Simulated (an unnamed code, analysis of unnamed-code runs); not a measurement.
**How often does Cl try the jump in SrCl2 (Fm-3m)?**

Aim: the prefactor of a hop in SrCl2 (Fm-3m) (V_Cl hop (3.5 Å), charge +1) from the modes of the moving atom at the start and at the top of a path found beforehand. Model: a cell of 54 host atoms with 1 Cl taken out.

Calculated with the unnamed code; plane-wave PAW DFT, PBEsol; finite-difference force constants of the moving atom alone.

## (1) Starting point

The cell holds 53 atoms: 18 Sr and 35 Cl. Its edges and angles: a = 9.769 Å, b = 14.653 Å, c = 14.653 Å, α = 60.0°, β = 60.0°, γ = 60.0°. It derives from SrCl2 (space group Fm-3m). Nearest the centre at fractional (0.500, 0.333, 0.500): Cl5 at 1.45 Å, Sr40 at 2.60 Å, Sr42 at 2.62 Å, Cl32 at 3.60 Å, Cl14 at 3.60 Å, Cl29 at 3.61 Å, Cl11 at 3.62 Å, Cl15 at 3.87 Å. The cell carries charge +1.

The cell's shortest repeat is 9.8 Å.

## (2) Vibrations of the moving atom at the start point

Harmonic transition-state theory takes the prefactor from the modes at the minimum and at the top. Only the moving atom is displaced, by 0.02 Å, which takes six displaced runs and a reference; the host's atoms are held.

qp1.start.modes/input.yaml reads:

```yaml
crystal:
  lattice:
    - [0.0, 6.90765835, 6.90765835]
    - [10.36148752, 0.0, 10.36148752]
    - [10.36148752, 10.36148752, 0.0]
  atoms:
    - { symbol: Sr, position: [-0.001148, 0.00036568, 0.00043913] }
    - { symbol: Cl, position: [0.38313741, 0.24466928, 0.2447754] }
    - { symbol: Cl, position: [0.11582581, 0.0880655, 0.08812715] }
    - { symbol: Sr, position: [-0.00670571, 0.00333565, 0.3354519] }
    - { symbol: Cl, position: [0.39423018, 0.26385993, 0.5704984] }
    - { symbol: Cl, position: [0.12881323, 0.08210061, 0.41667914] }
    - { symbol: Sr, position: [0.00046974, 0.00010863, 0.66496946] }
    - { symbol: Cl, position: [0.36912591, 0.2481396, 0.9241304] }
    - { symbol: Cl, position: [0.12552182, 0.09249103, 0.73953301] }
    - { symbol: Sr, position: [-0.00669911, 0.33537006, 0.003384] }
    - { symbol: Cl, position: [0.3941466, 0.57046013, 0.26390575] }
    - { symbol: Cl, position: [0.12882471, 0.4165523, 0.0821918] }
    - { symbol: Sr, position: [0.02331983, 0.32732453, 0.32743677] }
    - { symbol: Cl, position: [0.39442541, 0.56952181, 0.56958867] }
    - { symbol: Cl, position: [0.12710938, 0.41487467, 0.41486716] }
    - { symbol: Sr, position: [0.00057805, 0.33603902, 0.66461197] }
    - { symbol: Cl, position: [0.37513557, 0.58450035, 0.91530595] }
    - { symbol: Cl, position: [0.12100931, 0.41642919, 0.75389975] }
    - { symbol: Sr, position: [0.0003628, 0.66485944, 0.0003083] }
    - { symbol: Cl, position: [0.36910561, 0.92404804, 0.24823898] }
    - { symbol: Cl, position: [0.12550953, 0.73945599, 0.09258362] }
    - { symbol: Sr, position: [0.00056316, 0.66460477, 0.33612772] }
    - { symbol: Cl, position: [0.37520445, 0.91518922, 0.58458869] }
    - { symbol: Cl, position: [0.12095634, 0.75385083, 0.41653543] }
    - { symbol: Sr, position: [0.00065856, 0.66593953, 0.66605741] }
    - { symbol: Cl, position: [0.36759233, 0.91769509, 0.91774597] }
    - { symbol: Cl, position: [0.13046773, 0.74549202, 0.74561055] }
    - { symbol: Sr, position: [0.4994869, 4.905e-05, 0.00013634] }
    - { symbol: Cl, position: [0.85402328, 0.2632729, 0.26337469] }
    - { symbol: Cl, position: [0.62885542, 0.08137341, 0.08147471] }
    - { symbol: Sr, position: [0.50512627, -0.0038582, 0.33355313] }
    - { symbol: Cl, position: [0.85315644, 0.26329943, 0.56974996] }
    - { symbol: Cl, position: [0.62185185, 0.08266898, 0.41727715] }
    - { symbol: Sr, position: [0.49999277, 0.00025388, 0.66661643] }
    - { symbol: Cl, position: [0.87770159, 0.24952083, 0.91520183] }
    - { symbol: Cl, position: [0.62366776, 0.08127333, 0.75382858] }
    - { symbol: Sr, position: [0.50512113, 0.33345712, -0.003764] }
    - { symbol: Cl, position: [0.85314407, 0.56968862, 0.26332997] }
    - { symbol: Cl, position: [0.62183766, 0.41721838, 0.08274056] }
    - { symbol: Sr, position: [0.49271401, 0.32790031, 0.3279821] }
    - { symbol: Cl, position: [0.87658714, 0.5825244, 0.58261284] }
    - { symbol: Sr, position: [0.48980122, 0.327294, 0.68520699] }
    - { symbol: Cl, position: [0.87272535, 0.58384733, 0.91830503] }
    - { symbol: Cl, position: [0.6266366, 0.41612627, 0.75025211] }
    - { symbol: Sr, position: [0.49997152, 0.66656621, 0.000276] }
    - { symbol: Cl, position: [0.87770653, 0.91514271, 0.24958397] }
    - { symbol: Cl, position: [0.62358833, 0.75375675, 0.08134628] }
    - { symbol: Sr, position: [0.48975429, 0.68511699, 0.327377] }
    - { symbol: Cl, position: [0.87271432, 0.91822734, 0.58393059] }
    - { symbol: Cl, position: [0.6266388, 0.7501674, 0.41620228] }
    - { symbol: Sr, position: [0.50112411, 0.66608332, 0.66621289] }
    - { symbol: Cl, position: [0.88464665, 0.9141444, 0.91425341] }
    - { symbol: Cl, position: [0.62619274, 0.74993134, 0.75001094] }
  symmetry: { detect: false }
total_charge: 1
basis:
  ecutwfc: 420
  xc_grid: 2
hamiltonian:
  xc: pbesol
kpoints:
  mp_grid: { grid: [1, 1, 1], shift: [0.25, 0.25, 0.25] }
scf:
  occupations: { method: fixed }
  max_iter: 150
phonons:
  supercell: [1, 1, 1]
  displaced_sites: [4]
  amplitude: 0.02
```

Started as:

```bash
$ dft run input.yaml --threads 32 --pin off --max-ram 84787MiB --backend cuda --events-out ev --progress --plain --runs-dir out --max-vram 78GiB
```

Numbers of over 12 decimals in the logs are rounded to 6 here.

What it wrote:

```text
Engine: dft, aarch64-unknown-linux-gnu
[...]
Pseudopotential: Sr, paw, valence charge 10, recommended cutoff 420 eV (normal), Sr.paw
Pseudopotential: Cl, paw, valence charge 7, recommended cutoff 420 eV (normal), Cl.paw
Functional definition: PBEsol
[...]
Crystal: 53 atoms, lattice volume = 1483.218 Å³
Basis set: ecut = 420 eV, 29085 PW (Γ), exchange–correlation on 144×200×200 points (8 copies of the dense FFT grid, shifted against one another)
Bands: 265, of which v1, the nominal top of the filled ones, is band 212 counted from 1 (211 counted from 0)
[...]
k-points: 1
[...]
Functional: x = pbesol(κ = 0.804, μ = 0.123457), c = pbesol(β = 0.046)
SCF iter   1: F=—  HF=-100127.256928 eV  |F-HF|=—  |Δ(HF+E_count)|=         —  Δρ=3.29e-3  dr2=2.65e-1  ethr=1.77e-3  ⟨swp⟩=7.0  Hψ=1217  notcnv=0  defer=47
[...]
SCF iter   2: F=—  HF=-100127.184395 eV  |F-HF|=—  |Δ(HF+E_count)|=   7.25e-2  Δρ=1.16e-3  dr2=3.07e-2  ethr=6.25e-5  ⟨swp⟩=6.0  Hψ=453  notcnv=0  defer=51
[...]
SCF 1 converged in 9 iterations: F = -100127.176873 eV  dr2 = 8.98e-10
[...]
SCF iter   7: F=-100127.176251 eV  HF=-100127.176251 eV  |F-HF|=5.82e-11  |Δ(HF+E_count)|=  6.55e-10  Δρ=3.47e-8  dr2=3.06e-11  ethr=1.00e-12  ⟨swp⟩=4.0  Hψ=899  notcnv=0
[...]
SCF iter   5: F=-100127.176227 eV  HF=-100127.176227 eV  |F-HF|=1.46e-11  |Δ(HF+E_count)|=  2.76e-10  Δρ=3.58e-8  dr2=3.16e-11  ethr=1.00e-12  ⟨swp⟩=5.0  Hψ=891  notcnv=0
[...]
SCF 7 converged in 5 iterations: F = -100127.176543 eV  dr2 = 2.84e-11
SCF converged after 9 iterations
[...]
--- Band table (eV) ---
[...]
--- Phonons: 6 displaced members + reference (amplitude 0.02 Å, Σ member SCF iterations 36) ---
  symmetry images taken by strict's conditions (phonons.symmetry_images: auto; settled by no image being taken that strict refuses)
  force constants formed among 1 of 53 sites (Cl 4); the other 52 at rest. The modes move the named sites alone.
  the frequencies, the zero-point energy and the sums are of the block with the acoustic sum rule laid on its rows. Row sums over every site: 1.4e-4 eV/Å² at the most
  transpose residual: 8.3e-6 eV/Å²
  largest component of a force at the reference: 1.7e-3 eV/Å on a named site, 1.3e-2 eV/Å on a site at rest
  frequencies among the named sites at Γ of the cell (cm⁻¹): 110.96 122.65 182.99
  unstable modes among the named sites: 0
  frequencies as built, with no sum rule (cm⁻¹): 110.96 122.65 182.99
  zero-point energy: 0.025827 eV/cell   skipped modes (ω ≤ 0): 0
  not written: the harmonic force-constant file, the file of eigenvectors (these modes' are written with the force constants), the density of states and the dispersion, which are of every site
[...]
```

It took 2.6 s on 1 × NVIDIA GB200 with 32 threads of Arm Neoverse V2, shared host; peak memory 1.8 GiB; 13 s of CPU time.

Reading the cycles: dr2 is the Hartree energy of the density residual (eV), the measure of convergence; HF is the Harris–Foulkes estimate of the energy, which meets the free energy F at convergence.

This step gave:

```
free energy                : -100127.1769 eV
frequencies of moving atom : 111.0, 122.7, 183.0 cm⁻¹ (negative: imaginary)
```

The three modes are 111, 123 and 183 cm⁻¹: all real, a minimum for this atom with the others held.

## (3) Vibrations of the moving atom at the top of the path

The same at the top, where the mode along the path should be imaginary.

qp1.top.modes/input.yaml reads:

```yaml
crystal:
  lattice:
    - [0.0, 6.90765835, 6.90765835]
    - [10.36148752, 0.0, 10.36148752]
    - [10.36148752, 10.36148752, 0.0]
  atoms:
    - { symbol: Sr, position: [0.00054556, 0.00023345, 0.00055438] }
    - { symbol: Cl, position: [0.37661071, 0.24524478, 0.24524893] }
[... 2 atom lines left out ...]
    - { symbol: Cl, position: [0.50802894, 0.3275525, 0.50013649] }
[... 5 atom lines left out ...]
    - { symbol: Cl, position: [0.38808154, 0.57864868, 0.2522476] }
[... 1 atom line left out ...]
    - { symbol: Sr, position: [0.01332969, 0.32595009, 0.33287208] }
    - { symbol: Cl, position: [0.38806188, 0.57786192, 0.57655822] }
    - { symbol: Cl, position: [0.13677621, 0.4074011, 0.42080943] }
[... 2 atom lines left out ...]
    - { symbol: Cl, position: [0.13203687, 0.40863221, 0.74748597] }
[... 10 atom lines left out ...]
    - { symbol: Cl, position: [0.86892119, 0.25729636, 0.25142286] }
[... 2 atom lines left out ...]
    - { symbol: Cl, position: [0.86423874, 0.25831861, 0.58055811] }
    - { symbol: Cl, position: [0.61293355, 0.08771016, 0.42240865] }
[... 2 atom lines left out ...]
    - { symbol: Cl, position: [0.61350941, 0.08653108, 0.74936621] }
[... 3 atom lines left out ...]
    - { symbol: Sr, position: [0.50231887, 0.33343761, 0.31308217] }
[... 1 atom line left out ...]
    - { symbol: Sr, position: [0.49742762, 0.33285124, 0.68688461] }
[... 10 atom lines left out ...]
    - { symbol: Cl, position: [0.6311832, 0.74512201, 0.75048011] }
  symmetry: { detect: false }
total_charge: 1
basis:
  ecutwfc: 420
  xc_grid: 2
hamiltonian:
  xc: pbesol
kpoints:
  mp_grid: { grid: [1, 1, 1], shift: [0.25, 0.25, 0.25] }
scf:
  occupations: { method: fixed }
  max_iter: 150
phonons:
  supercell: [1, 1, 1]
  displaced_sites: [4]
  amplitude: 0.02
```

What it wrote:

```text
[...]
Crystal: 53 atoms, lattice volume = 1483.218 Å³
Basis set: ecut = 420 eV, 29085 PW (Γ), exchange–correlation on 144×200×200 points (8 copies of the dense FFT grid, shifted against one another)
Bands: 265, of which v1, the nominal top of the filled ones, is band 212 counted from 1 (211 counted from 0)
[...]
k-points: 1
[...]
SCF iter   1: F=—  HF=-100127.013688 eV  |F-HF|=—  |Δ(HF+E_count)|=         —  Δρ=3.29e-3  dr2=2.62e-1  ethr=1.77e-3  ⟨swp⟩=7.0  Hψ=1212  notcnv=0  defer=49
[...]
SCF iter   2: F=—  HF=-100126.940193 eV  |F-HF|=—  |Δ(HF+E_count)|=   7.35e-2  Δρ=1.15e-3  dr2=2.92e-2  ethr=6.19e-5  ⟨swp⟩=5.0  Hψ=455  notcnv=0  defer=51
[...]
SCF 1 converged in 9 iterations: F = -100126.931220 eV  dr2 = 5.38e-10
[...]
SCF iter   7: F=-100126.930422 eV  HF=-100126.930422 eV  |F-HF|=5.82e-11  |Δ(HF+E_count)|=  8.59e-10  Δρ=4.03e-8  dr2=3.63e-11  ethr=1.00e-12  ⟨swp⟩=5.0  Hψ=958  notcnv=0
[...]
SCF iter   5: F=-100126.930125 eV  HF=-100126.930125 eV  |F-HF|=1.46e-11  |Δ(HF+E_count)|=  1.46e-10  Δρ=2.76e-8  dr2=1.73e-11  ethr=1.00e-12  ⟨swp⟩=5.0  Hψ=890  notcnv=0
[...]
SCF 7 converged in 5 iterations: F = -100126.931219 eV  dr2 = 2.00e-11
SCF converged after 9 iterations
[...]
--- Band table (eV) ---
[...]
transpose residual: 2.4e-5 eV/Å²
[...]
frequencies among the named sites at Γ of the cell (cm⁻¹): -23.00 58.30 262.04
  unstable modes among the named sites: 1
  frequencies as built, with no sum rule (cm⁻¹): -22.99 58.30 262.04
  zero-point energy: 0.019858 eV/cell   skipped modes (ω ≤ 0): 1, of them read as no rigid motion or as one in doubt: 1 (1.000e0 modes/cell left out, lowest -23.00 cm⁻¹)
[...]
```

Wall time 3 s (1 × NVIDIA GB200 with 32 threads); peak memory 1.9 GiB.

Numbers from this step:

- free energy: -100126.9312 eV
- frequencies of moving atom: -23.00, 58.30, 262.0 cm⁻¹ (negative: imaginary)

The three modes are 23i, 58 and 262 cm⁻¹: one imaginary, a saddle of first order for this atom with the others held.

## (4) Attempt frequency and hop rate

Analysis of the runs above: harmonic transition-state theory from the moving atom's modes alone (Vineyard), PBEsol.

It gives:

| Quantity | Value |
| --- | --- |
| attempt frequency | 4.888 THz |

The hop rate by temperature:

```tsv
temperature (K)	hop rate (1/s)
200	3.2e6
300	3.7e8
400	3.9e9
600	4.2e10
800	1.4e11
1000	2.8e11
```

## (5) What came out

```json
{
  "attempt frequency (attempt frequency and hop rate)": "4.89 THz"
}
```

In words: The attempt frequency, the product of the three frequencies at the start over that of the two real ones at the top (Vineyard), is 4.9 THz. With the barrier of 0.25 eV it gives 4.2e+10 hops a second at 600 K along this one path; equivalent neighbouring sites multiply that. The host's atoms were held, though they move along the path too, so the prefactor is rough. Keep in mind: one k-point off the zone centre stands for the whole zone.

[Logs are printed without paths, hosts, clocks, repeated set-up lines and the standing remarks that a program may print on its own settings, such as how far it seeks lower states.]

[Hosts, paths, dates, database ids (printed as entryN), source tags and the programs' standing remarks are cut or masked in the printed files.]
